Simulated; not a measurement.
# Magnetic state of Ni in Im-3m, not its usual structure from several starts

Aim: find out whether Ni in Im-3m, not its usual structure carries moments, and which collinear order costs least.

Program: an electronic-structure code. Level of theory: PBEsol; plane-wave spin-polarised DFT, collinear, default PAW files, self-consistent single point. Results are calculated unless marked as measured.

This is not the structure that Ni takes at ambient pressure and room temperature (fcc); it is a model or a phase of other conditions.

### 1. The starting structure

It takes space group Im-3m (No. 229, cubic). Conventional cell: a = 2.767 Å, b = 2.767 Å, c = 2.767 Å, α = 90.00°, β = 90.00°, γ = 90.00°. Nearest to Ni lie 8 Ni at 2.40 Å.

Structure file:

```cif
data_structure
_symmetry_space_group_name_H-M 'Im-3m'
_symmetry_Int_Tables_number 229
_cell_length_a 2.7674
_cell_length_b 2.7674
_cell_length_c 2.7674
_cell_angle_alpha 90.000
_cell_angle_beta 90.000
_cell_angle_gamma 90.000
_cell_volume 21.19
loop_
_atom_site_label
_atom_site_type_symbol
_atom_site_symmetry_multiplicity
_atom_site_Wyckoff_symbol
_atom_site_fract_x
_atom_site_fract_y
_atom_site_fract_z
_atom_site_occupancy
Ni1 Ni 2 a 0.00000 0.00000 0.00000 1
```

### 2. Start 1: ferro +

The first start has every moment pointing the same way.

input.yaml reads:

```yaml
crystal:
  lattice:
    - [-1.38371547, 1.38371547, 1.38371547]
    - [1.38371547, -1.38371547, 1.38371547]
    - [1.38371547, 1.38371547, -1.38371547]
  atoms:
    - { symbol: Ni, position: [0.0, 0.0, 0.0], spin: 1.0 }
magnetization:
  spin_polarized: true
kpoints:
  mp_grid: { grid: [18, 18, 18] }
hamiltonian:
  xc: pbesol
scf:
  occupations: { method: fermi_dirac, width: 0.15 }
  lower_state_search: "off"
checkpoint:
  write: ground.run
  compress: false
  write_wavefunctions: false
  write_every: 100000
```

Command:

```
$ dft run input.yaml --threads 2 --pin off --max-ram 5120MiB --backend cpu --events-out ev --progress --plain --runs-dir out
```

Numbers of over 12 decimals in the logs are rounded to 6 here.

Output:

```text
Engine: dft, aarch64-unknown-linux-gnu
Pseudopotentials: kind: paw
Pseudopotential: Ni, paw, valence charge 18, recommended cutoff 420 eV (normal), Ni.paw
Functional definition: PBEsol
  exchange = pbesol_x
  correlation = pbesol_c
Crystal: 1 atoms, lattice volume = 10.597 Å³
Basis set: ecut = 420 eV, 201 PW (Γ)
Bands: 14, of which v1, the nominal top of the filled ones, is band 9 counted from 1 (8 counted from 0)
Symmetry: 48 space group operations
Space group: Im-3m (ITA 229), of the structure as read, at distance tolerance 2.2e-5 Å
Magnetic group: BNS 229.140 (UNI 1642), of the structure as read, at distance tolerance 2.2e-5 Å
k-points: 195 of 5832
Non-local potential: Ni, projectors of the file, l = 0: 3, l = 1: 2, l = 2: 3, l = 3: 1
PAW form: soft (Blöchl's): semilocal exchange-correlation on the pseudo side does not see the compensation charge
PAW frozen core: Ni, regenerated for the run's functional, and the local potential with it (the file was generated under x = pbe(κ = 0.804, μ = 0.219515), c = pbe(β = 0.066725))
PAW one-centre angular grid: Ni, 590 points (default); XC on 64 Gauss nodes
Initial density: superposition of atomic densities (chi_scale 0.1, normalization cell)
Starting moments: Σ|m| = 1 μB on 1 of 1 site
Initial wavefunctions: pseudopotential atomic-orbital guess
Functional: x = pbesol(κ = 0.804, μ = 0.123457), c = pbesol(β = 0.046)
iter 1 solved again at ethr=1.89e-5 eV; its pass at ethr=3.10e-3 eV (dr2=3.40e-3 eV) is discarded
SCF iter   1: F=—  HF=-5804.885014 eV  |F-HF|=—  |Δ(HF+E_count)|=         —  Δρ=3.35e-2 (↑2.78e-2 ↓3.35e-2)  dr2=3.14e-3  dr2_m=8.69e-2  M=0.661 μB ∫|m|=0.690 μB  β_m=0.30  ethr=1.89e-5  ⟨swp⟩=1.1  Hψ=36608  notcnv=0
preconditioner: auto → none  [metal: Δε(μ)=0.002 eV  Ē_g=17.296 eV  σ=0.150 eV  W_gap=0.00  n_scr=0 (ndim 8)  ℏωp=36.1 eV  f_vac=0.000  D(μ)=1.71/eV (n_scr^D=18)]
SCF iter   2: F=—  HF=-5804.902514 eV  |F-HF|=—  |Δ(HF+E_count)|=   1.75e-2  Δρ=2.94e-2 (↑2.06e-2 ↓2.94e-2)  dr2=5.14e-3  dr2_m=5.82e-2  M=0.633 μB ∫|m|=0.670 μB  β_m=0.30  ethr=1.74e-5  ⟨swp⟩=2.5  Hψ=8486  notcnv=0
SCF iter   3: F=—  HF=-5804.912847 eV  |F-HF|=—  |Δ(HF+E_count)|=   1.03e-2  Δρ=2.36e-2 (↑1.71e-2 ↓2.36e-2)  dr2=2.80e-3  dr2_m=3.86e-2  M=0.612 μB ∫|m|=0.655 μB  β_m=0.30  ethr=1.74e-5  ⟨swp⟩=1.5  Hψ=6340  notcnv=0
SCF iter   4: F=—  HF=-5804.922344 eV  |F-HF|=—  |Δ(HF+E_count)|=   9.50e-3  Δρ=1.69e-2 (↑1.61e-2 ↓1.69e-2)  dr2=7.55e-5  dr2_m=2.65e-2  M=0.593 μB ∫|m|=0.641 μB  β_m=0.30  ethr=1.55e-5  ⟨swp⟩=2.2  Hψ=9383  notcnv=0
SCF iter   5: F=—  HF=-5804.925472 eV  |F-HF|=—  |Δ(HF+E_count)|=   3.13e-3  Δρ=1.49e-2 (↑1.29e-2 ↓1.49e-2)  dr2=2.81e-4  dr2_m=1.87e-2  M=0.577 μB ∫|m|=0.628 μB  β_m=0.30  ethr=4.19e-7  ⟨swp⟩=2.0  Hψ=8162  notcnv=0
SCF iter   6: F=—  HF=-5804.927457 eV  |F-HF|=—  |Δ(HF+E_count)|=   1.99e-3  Δρ=1.20e-2 (↑1.15e-2 ↓1.20e-2)  dr2=1.67e-5  dr2_m=1.34e-2  M=0.564 μB ∫|m|=0.617 μB  β_m=0.30  ethr=4.19e-7  ⟨swp⟩=2.4  Hψ=7717  notcnv=0
SCF iter   7: F=—  HF=-5804.928696 eV  |F-HF|=—  |Δ(HF+E_count)|=   1.24e-3  Δρ=1.03e-2 (↑9.85e-3 ↓1.03e-2)  dr2=1.45e-5  dr2_m=9.84e-3  M=0.552 μB ∫|m|=0.606 μB  β_m=0.30  ethr=9.26e-8  ⟨swp⟩=2.4  Hψ=8886  notcnv=0
SCF iter   8: F=—  HF=-5804.929517 eV  |F-HF|=—  |Δ(HF+E_count)|=   8.21e-4  Δρ=9.06e-3 (↑8.42e-3 ↓9.06e-3)  dr2=3.31e-5  dr2_m=7.42e-3  M=0.542 μB ∫|m|=0.596 μB  β_m=0.30  ethr=8.07e-8  ⟨swp⟩=2.6  Hψ=8899  notcnv=0
SCF iter   9: F=—  HF=-5804.930077 eV  |F-HF|=—  |Δ(HF+E_count)|=   5.61e-4  Δρ=7.96e-3 (↑7.35e-3 ↓7.96e-3)  dr2=3.15e-5  dr2_m=5.67e-3  M=0.533 μB ∫|m|=0.587 μB  β_m=0.30  ethr=8.07e-8  ⟨swp⟩=2.6  Hψ=8464  notcnv=0
Mixer restart at iter 9: flushing history
spin-set hold released at iteration 9 (site moments contracting): the magnetisation degrees of freedom join the quasi-Newton model from the next iteration; the mixer history was flushed
SCF iter  10: F=—  HF=-5804.930472 eV  |F-HF|=—  |Δ(HF+E_count)|=   3.95e-4  Δρ=6.74e-3 (↑6.72e-3 ↓6.74e-3)  dr2=4.66e-6  dr2_m=4.39e-3  M=0.525 μB ∫|m|=0.579 μB  β_m=0.32  ethr=8.07e-8  ⟨swp⟩=1.5  Hψ=7074  notcnv=0
SCF iter  11: F=—  HF=-5804.931563 eV  |F-HF|=—  |Δ(HF+E_count)|=   1.09e-3  Δρ=6.15e-3 (↑2.23e-3 ↓6.15e-3)  dr2=9.88e-4  dr2_m=1.66e-3  M=0.496 μB ∫|m|=0.549 μB  β_m=0.42  ethr=2.59e-8  ⟨swp⟩=2.7  Hψ=10423  notcnv=0
SCF iter  12: F=—  HF=-5804.931799 eV  |F-HF|=—  |Δ(HF+E_count)|=   2.36e-4  Δρ=1.69e-3 (↑1.69e-3 ↓1.08e-3)  dr2=2.32e-5  dr2_m=1.86e-4  M=0.457 μB ∫|m|=0.508 μB  β_m=0.71  ethr=2.59e-8  ⟨swp⟩=2.7  Hψ=10579  notcnv=0
SCF iter  13: F=—  HF=-5804.931934 eV  |F-HF|=—  |Δ(HF+E_count)|=   1.35e-4  Δρ=8.61e-4 (↑8.61e-4 ↓4.93e-4)  dr2=1.02e-5  dr2_m=4.35e-5  M=0.443 μB ∫|m|=0.490 μB  β_m=0.85  ethr=2.59e-8  ⟨swp⟩=2.0  Hψ=8807  notcnv=0
SCF iter  14: F=—  HF=-5804.931989 eV  |F-HF|=—  |Δ(HF+E_count)|=   5.50e-5  Δρ=1.47e-4 (↑1.02e-4 ↓1.47e-4)  dr2=7.64e-8  dr2_m=1.49e-6  M=0.432 μB ∫|m|=0.475 μB  β_m=0.93  ethr=5.56e-10  ⟨swp⟩=2.4  Hψ=18606  notcnv=0
iter 15 did not close the SCF: its close was put off for a magnetic moment that had not settled (scf_convergence_deferred on its scf_iter line)
SCF iter  15: F=-5804.931991 eV  HF=-5804.931991 eV  |F-HF|=2.01e-8  |Δ(HF+E_count)|=   1.70e-6  Δρ=1.89e-5 (↑1.89e-5 ↓1.25e-5)  dr2=2.81e-8  dr2_m=1.25e-8  M=0.429 μB ∫|m|=0.471 μB  β_m=0.96  ethr=4.25e-10  ⟨swp⟩=3.1  Hψ=14004  notcnv=0
SCF iter  16: F=-5804.931991 eV  HF=-5804.931991 eV  |F-HF|=5.68e-10  |Δ(HF+E_count)|=   9.61e-9  Δρ=2.61e-6 (↑2.61e-6 ↓2.14e-6)  dr2=1.50e-10  dr2_m=4.78e-10  M=0.429 μB ∫|m|=0.471 μB  ethr=1.56e-10  ⟨swp⟩=1.1  Hψ=14219  notcnv=0
SCF 1 converged in 16 iterations: F = -5804.931991 eV  dr2 = 1.50e-10
  greatest PAW one-centre occupation: 1.001 electrons in one spin orbital (limit 2), on the Ni atom at site 0 (counted from 0), in its partial waves of l = 1
SCF converged after 16 iterations
Magnetization: 0.4291 μB (9.2146 up, 8.7854 down)
Absolute magnetization: 0.4717 μB (∫|ρ↑−ρ↓|, with the PAW one-centre terms)
Spin contamination: 0.0029 ħ² per cell (⟨S²⟩ above its minimum at these occupations)
Per-site moments (μB) at R_I (Å): [(0.449010, 0.988625)]
Free energy (F): -5804.931991 eV
Harris-Foulkes:  -5804.931991 eV  (|F-HF|=5.68e-10)
Internal energy: -5804.795647 eV  (E = F + TS)
E sigma→0 (E₀):  -5804.863819 eV
Entropy (-TS):   -0.136344 eV (-136.344 meV/atom)
Fermi energy:    18.494226 eV
--- Per-component energies (eV) ---
  E_band       = -275.047535
  E_kinetic    = 283.028888
  E_local      = -3393.475199  (includes V_loc(G=0)·N_el)
  E_nonlocal   = 636.895704
  E_hartree    = 1415.685192
  E_xc         = -84.594516
  E_vxc        = -109.484374  (∫ρ·V_xc dr)
  E_paw        = -1594.925107  (= ΣΔE_a)
  E_vpaw       = -523.382661  (= ΣTr[D̂ρ^β])
  E_aug_tail   = 0.000641  (compensation charges beyond the density's cutoff)
  E_ewald      = -3067.608538
  E_core_change = 0.197289  (= ΣΔE_core)
  E_smearing   = -0.136344  (= −TS)
  E_closure    = -0.000000  (closes the sum)
  Σ components = -5804.931991   (vs F -5804.931991, Δ=0.00e0)
```

Elapsed: 2.6 s, on 2 threads of Arm Neoverse V2, shared host; peak memory 0.28 GiB; 4.8 s of CPU time.

Site moment by atom:

```csv
atom,site moment (μB)
Ni1,0.449
```

The run ends ferromagnetic, with moments up to 0.449 μB.

### 3. Run 2 (antiferro q=(1/2,1/2,1/2) +−)

Wavevectors q are in fractions of the reciprocal vectors of the first cell as typed.

Now an order with opposed moments, at the same cutoff and smearing.

This order needs a doubled cell of 2 atoms.

input.yaml, the sections that differ from step 2:

```yaml
crystal:
  lattice:
    - [-2.76743094, 2.76743094, 2.76743094]
    - [0.0, 0.0, 2.76743094]
    - [0.0, 2.76743094, 0.0]
  atoms:
    - { symbol: Ni, position: [0.0, 0.0, 0.0], spin: 1.0 }
    - { symbol: Ni, position: [0.5, 0.0, 0.0], spin: -1.0 }
kpoints:
  mp_grid: { grid: [9, 18, 18] }
# magnetization, hamiltonian, scf, checkpoint: as in step 2
```

Output:

```text
[...]
Crystal: 2 atoms, lattice volume = 21.195 Å³
Basis set: ecut = 420 eV, 437 PW (Γ)
Bands: 23, of which v1, the nominal top of the filled ones, is band 18 counted from 1 (17 counted from 0)
[... 1 set-up line as in the run before ...]
[...]
k-points: 110 of 2916
[...]
Starting moments: Σ|m| = 2 μB on 2 of 2 sites
Starting magnetic order: antiferromagnet; a translation exchanges its spin sublattices: spin-degenerate at every k-point
[...]
SCF iter  17: F=-11609.858427 eV  HF=-11609.858427 eV  |F-HF|=4.91e-11  |Δ(HF+E_count)|=   1.30e-9  Δρ=3.73e-7 (↑3.73e-7 ↓3.73e-7)  dr2=4.90e-11  dr2_m=5.57e-12  M=0.000 μB ∫|m|=0.000 μB  ethr=1.98e-11  ⟨swp⟩=1.4  Hψ=6900  notcnv=0
WARN: the starting moments were not kept: the SCF closed with an absolute magnetisation of 2.6e-6 μB, where they sum to 2 μB in size (2 sites). That is at most 0.1 of that sum. Measured as dr2_m measures the in/out step, that magnetisation stands 7.1e-12 eV from none, at or under the dr2_threshold of 1.0e-7 eV: it is no larger than a step whose dr2_m would equal this threshold. The system may hold no moment; this SCF [...]
SCF 1 converged in 17 iterations: F = -11609.858427 eV  dr2 = 4.90e-11
[...]
SCF converged after 17 iterations
Magnetization: 0.0000 μB (18.0000 up, 18.0000 down)
Absolute magnetization: 0.0000 μB (∫|ρ↑−ρ↓|, with the PAW one-centre terms)
[...]
Per-site moments (μB) at R_I (Å): [(-1.275061450041009e-6, 0.988625), (1.275061450041009e-6, 0.988625)]
Free energy (F): -11609.858427 eV
[...]
Internal energy: -11609.564566 eV  (E = F + TS)
E sigma→0 (E₀):  -11609.711496 eV
Entropy (-TS):   -0.293861 eV (-146.930 meV/atom)
Fermi energy:    18.443857 eV
[...]
```

Run time: 2.8 s. Hardware: 2 threads; peak memory 0.33 GiB.

The site moment vanishes on all atoms.

The run ends non-magnetic by the rule used here (no moment over 0.15 μB; the largest is 0.000), 2.78 meV an atom above the first run in free energy.

### 4. Run 3 (antiferro q=(0,0,1/2) +−)

A self-consistent run from these starting moments shows which magnetic state they lead to.

The cell is doubled to 2 atoms to hold this order.

This run holds the same structure in another cell (a 4.793 → 2.397 Å, b 2.767 → 2.397 Å, c 2.767 → 4.793 Å, α 90.0 → 109.5°, β 54.7 → 109.5°, γ 54.7 → 109.5°).

input.yaml, the sections that differ from step 3:

```yaml
crystal:
  lattice:
    - [-1.38371547, 1.38371547, 1.38371547]
    - [1.38371547, -1.38371547, 1.38371547]
    - [2.76743094, 2.76743094, -2.76743094]
  atoms:
    - { symbol: Ni, position: [0.0, 0.0, 0.0], spin: 1.0 }
    - { symbol: Ni, position: [0.0, 0.0, 0.5], spin: -1.0 }
kpoints:
  mp_grid: { grid: [18, 18, 9] }
# magnetization, hamiltonian, scf, checkpoint: as in step 3
```

Output:

```text
[...]
Crystal: 2 atoms, lattice volume = 21.195 Å³
Basis set: ecut = 420 eV, 395 PW (Γ)
Bands: 23, of which v1, the nominal top of the filled ones, is band 18 counted from 1 (17 counted from 0)
Symmetry: 8 space group operations
[...]
k-points: 455 of 2916
[...]
Starting moments: Σ|m| = 2 μB on 2 of 2 sites
[...]
SCF iter  21: F=-11609.858427 eV  HF=-11609.858427 eV  |F-HF|=4.18e-11  |Δ(HF+E_count)|=  7.09e-11  Δρ=5.10e-7 (↑5.10e-7 ↓5.10e-7)  dr2=4.39e-11  dr2_m=5.02e-12  M=0.000 μB ∫|m|=0.000 μB  ethr=1.69e-12  ⟨swp⟩=1.2  Hψ=30920  notcnv=0
[...]
SCF 1 converged in 21 iterations: F = -11609.858427 eV  dr2 = 4.39e-11
[...]
SCF converged after 21 iterations
Magnetization: 0.0000 μB (18.0000 up, 18.0000 down)
Absolute magnetization: 0.0000 μB (∫|ρ↑−ρ↓|, with the PAW one-centre terms)
[...]
Per-site moments (μB) at R_I (Å): [(-8.170661530164095e-7, 0.988625), (8.170661530164095e-7, 0.988625)]
Free energy (F): -11609.858427 eV
[...]
Internal energy: -11609.564566 eV  (E = F + TS)
E sigma→0 (E₀):  -11609.711496 eV
Entropy (-TS):   -0.293861 eV (-146.930 meV/atom)
Fermi energy:    18.443851 eV
[...]
```

It took 11 s on 2 threads; peak memory 0.51 GiB; 21 s of CPU time.

The site moment vanishes on all atoms.

The run ends non-magnetic by the rule used here (no moment over 0.15 μB; the largest is 0.000), 2.78 meV an atom above the first run in free energy.

### 5. Energies of the orders

Lowest of the starts tried; no proof of the ground state; «order kept» is no where a typed moment turned over or fell under 0.15 μB. Ranking, by row:

```csv
typed order,final state,order kept,energy over the lowest (meV an atom),energy (meV a magnetic atom),largest moment (μB),net moment (μB a cell),atoms
ferro +,ferromagnetic,yes,0,0,0.449,0.429,1
"antiferro q=(0,0,1/2) +-",non-magnetic,no,2.778,2.778,0,0,2
"antiferro q=(1/2,1/2,1/2) +-",non-magnetic,no,2.778,2.778,0,0,2
```

### 6. What came out

```yaml
lowest_state_found: ferromagnetic (typed ferro +)
largest_site_moment_in_that_state: 0.449 μB
net_moment_a_cell_in_that_state: 0.43 μB
next_state: non-magnetic, 2.78 meV a magnetic atom higher
```

**Reading.** Of the runs that finished, the ferromagnetic state from the start «ferro +» lies lowest, with moments up to 0.449 μB, 2.8 meV a magnetic atom below the next, a non-magnetic state. That difference is the free energy gained by forming the moments at this smearing; at zero width it is larger. 2 of 3 starts lost or turned typed moments, so their energies belong to the state reached, not the one typed. These are free energies at a smearing of 0.15 eV; extrapolated to zero width the step to the next state is 8.07 meV a magnetic atom.

To bear in mind: Only free energies at a smearing of 0.15 eV are compared; with states at the Fermi level the differences shift at zero width. Only 2 distinct end states were reached, which is no proof of the ground state: further patterns and wavevectors are not in the ranking. The cell is a computed entry of a database, at its computed volume; whether it is the phase that this substance takes at low temperature was not checked, so the results belong to this structure alone. The program's own search for lower states was off in the run that this rests on.

[Logs and program files are shortened in this print: banners, set-up blocks, solver, clock and traceback lines can be left out without a mark of their own.]

[Logs are printed without paths, hosts, clocks, repeated set-up lines and the standing remarks that a program may print on its own settings, such as how far it seeks lower states.]

[Hosts, paths, dates, database ids (printed as entryN), source tags and the programs' standing remarks are cut or masked in the printed files.]

[Where a cell is said to come from a database of computed structures, the database is the Materials Project.]
